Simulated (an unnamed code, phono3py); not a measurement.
# Phonon transport in SnTe (Fm-3m)

How well does the lattice of SnTe conduct heat?

Program: the unnamed code. Level of theory: DFT PBEsol, scalar-relativistic, plane waves, PAW. Results are calculated unless marked as measured.

Most raw output is cut from this account.

The database entry behind the starting cell differs from later determinations by our own check (about 0.3 % short), so it need not match the best structure at ambient conditions.

## (1) Starting point

Symmetry: Fm-3m, No. 225, cubic system. Conventional cell: a = 6.302 Å, b = 6.302 Å, c = 6.302 Å, α = 90.00°, β = 90.00°, γ = 90.00°. Nearest to Sn lie 6 Te at 3.15 Å. Nearest to Te lie 6 Sn at 3.15 Å. Farther neighbours and most contacts between anions are not listed.

## (2) A first coarse run

Before spending time, one coarse run tells the gap and the pressure of the starting cell.

Contents of input.yaml:

```yaml
crystal:
  lattice:
    - [0.0, 3.15085, 3.15085]
    - [3.15085, 0.0, 3.15085]
    - [3.15085, 3.15085, 0.0]
  atoms:
    - { symbol: Sn, position: [0.0, 0.0, 0.0] }
    - { symbol: Te, position: [0.5, 0.5, 0.5] }
kpoints:
  mp_grid: { grid: [6, 6, 6] }
hamiltonian:
  xc: pbesol
scf:
  occupations: { method: gaussian, width: 0.1 }
output:
  forces: true
  stress: true
  eigenvalues: true
```

Run with:

```
dft run input.yaml --threads 16 --pin off --max-ram 30720MiB --backend cpu --events-out ev --progress --plain --runs-dir out
```

It took 0.6 s on 16 threads of Arm Neoverse N1, shared host; peak memory 0.41 GiB.

Numbers from this step:

| Item | Value |
| --- | --- |
| pressure | -0.3301 GPa |
| volume per atom | 31.28 Å³ |
| gap on the k-mesh | 0.1411 eV |

The start is under -0.33 GPa at this level and looks like an insulator or semiconductor on this mesh.

## (3) Finding the static equilibrium

The vibrations must be taken about the equilibrium of this functional, not about the starting cell, so the structure is relaxed.

input.yaml, the sections that differ from step 2:

```yaml
kpoints:
  mp_grid: { grid: [10, 10, 10] }
scf:
  occupations: { method: gaussian, width: 0.01 }
relax:
  adjacent_minimum: "off"
  f_tol: 0.005
  max_steps: 80
  cell: { stress_tol: 0.05 }
# crystal, hamiltonian, output: as in step 2
```

It took 3.1 s on 16 threads; peak memory 0.52 GiB; 31 s of CPU time.

Step by step:

| step | energy less that of the first step (eV) | largest force component (eV/Å) | pressure (GPa) | volume (Å³) |
| --- | --- | --- | --- | --- |
| 1 | 0.0000 | 0.0000 | -0.30 | 62.56 |
| 2 | -0.0004 | 0.0000 | 0.11 | 62.01 |
| 3 | -0.0005 | 0.0000 | 0.00 | 62.16 |
| 4* | -0.0004 | 0.0000 | 0.00 | 62.16 |

Relaxation steps marked * repeat the geometry before them on a plane-wave basis chosen anew for their cell, so energy and pressure can jump there.

Forces are held to the 48 operations that the run works with; a distortion that breaks them can't arise in this run.

| conventional cell, symmetrised | before | after | change |
| --- | --- | --- | --- |
| a (Å) | 6.302 | 6.288 | -0.2 % |
| b (Å) | 6.302 | 6.288 | -0.2 % |
| c (Å) | 6.302 | 6.288 | -0.2 % |
| volume (Å³/atom) | 31.28 | 31.08 | -0.6 % |

Final coordinates:

```xyz
2
Lattice="0.0000 3.1440 3.1440 3.1440 0.0000 3.1440 3.1440 3.1440 0.0000" Properties=species:S:1:pos:R:3 pbc="T T T"
Sn    0.0000    0.0000    0.0000
Te    3.1440    3.1440    3.1440
```

This step gave:

* pressure: -0.001193 GPa
* gap on the k-mesh: 0.1602 eV
* volume per atom: 31.08 Å³

## (4) Tight relaxation

The relaxation is repeated with tighter thresholds on force and stress, since phonons are sensitive to what is left; a change of mesh or smearing in the input moves the cell too.

input.yaml, the sections that differ from step 3:

```yaml
crystal:
  lattice:
    - [0.0, 3.144024258, 3.144024258]
    - [3.144024258, 0.0, 3.144024258]
    - [3.144024258, 3.144024258, 0.0]
  atoms:
    - { symbol: Sn, position: [0.0, 0.0, 0.0] }
    - { symbol: Te, position: [0.5, 0.5, 0.5] }
kpoints:
  mp_grid: { grid: [12, 12, 12] }
relax:
  adjacent_minimum: "off"
  f_tol: 0.001
  max_steps: 60
  cell: { stress_tol: 0.01 }
# hamiltonian, scf, output: as in step 3
```

Elapsed: 2.3 s, on 16 threads; peak memory 0.56 GiB; 24 s of CPU time.

Little changed from the start: no atom moved by 0.005 Å and no cell edge by 0.1 %.

This step gave:

```
pressure          : 0.006389 GPa
gap on the k-mesh : 0.1603 eV
```

The residual pressure is 0.0064 GPa, small enough for phonons.

## (5) A faulty attempt

This input was changed on purpose, to see how the program answers.

input.yaml, the sections that differ from step 4:

```yaml
kpoints:
  mp_grid: { grid: [8, 8, 8] }
scf:
  occupations: { method: gaussian, width: 0.01 }
  max_iter: 50
output:
  eigenvalues: true
phonons:
  supercell: [2, 2, 2]
  dielectric: false
  third_order: { supercell: [2, 2, 2], pair_cutoff: 5.9 }
  lattice_thermal_conductivity:
    qmesh: [9, 9, 9]
    temperatures: [300]
    isotope_mass_variance:
      - { species: Sn, variance: 0.0003341 }
      - { species: Te, variance: 0.0002839 }
# crystal, hamiltonian: as in step 4
# relax: removed
```

Elapsed: 0.17 s, on 16 threads; peak memory 0.1 GiB.

The input was rejected at the start.

The program's message: “Error: invalid value for `phonons.third_order.pair_cutoff`: 5.900 Å is not below 4.446 Å, half the shortest translation of the third-order supercell, so a pair of sites would have two images within it …”

The fault put into the input: a pair cutoff beyond half of the supercell.

## (6) Third-order constants and the Boltzmann equation

The supercell must be wider than twice the pair cutoff, and the number of displaced cells grows with the pairs inside it, which is where the cost lies.

input.yaml, the sections that differ from step 5:

```yaml
kpoints:
  mp_grid: { grid: [6, 6, 6] }
scf:
  occupations: { method: gaussian, width: 0.01 }
phonons:
  method: fd
  qmesh: [6, 6, 6]
  temperatures: { t_max: 1000, t_step: 50 }
  qpath:
    path:
      - [[0.0, 0.0, 0.0], [0.5, 0.0, 0.5], [0.625, 0.25, 0.625]]
      - [[0.375, 0.375, 0.75], [0.0, 0.0, 0.0], [0.5, 0.5, 0.5], [0.5, 0.25, 0.75], [0.5, 0.0, 0.5]]
    npoints: 10
  third_order: { supercell: [3, 3, 3], pair_cutoff: 4.596 }
  lattice_thermal_conductivity:
    qmesh: [17, 17, 17]
    temperatures: [50.0, 100.0, 150.0, 200.0, 300.0, 400.0, 500.0, 600.0, 800.0]
    isotope_mass_variance:
      - { species: Sn, variance: 0.0003341 }
      - { species: Te, variance: 0.0002839 }
  dielectric: false
# crystal, hamiltonian, output: as in step 5
```

Run time: 49 min. Hardware: 16 threads; peak memory 26 GiB.

The run stopped after its SCF cycle had converged; no result of it is taken.

## (7) Summary of results

| Quantity | Value |
| --- | --- |
| conductivity | not obtained on sound settings |

No conductivity was obtained: the force constants were solved, but the program refused the transport step, in the last run because 15 wavevectors of its mesh carry an imaginary mode, down to 49i cm⁻¹. The PAW files were made for PBE and are used here under another functional, for which the program regenerates the frozen cores.

[Logs are printed without paths, hosts, clocks, repeated set-up lines and the standing remarks that a program may print on its own settings, such as how far it seeks lower states.]

[Hosts, paths, dates, database ids (printed as entryN), source tags and the programs' standing remarks are cut or masked in the printed files.]

[A step with changed settings may run another functional than the one named; its input shows which.]

[Pressures of single members of a volume series are the stress at the run's cutoff; with an incomplete basis they can lie off −dE/dV of the same runs, and they are not shown converged.]
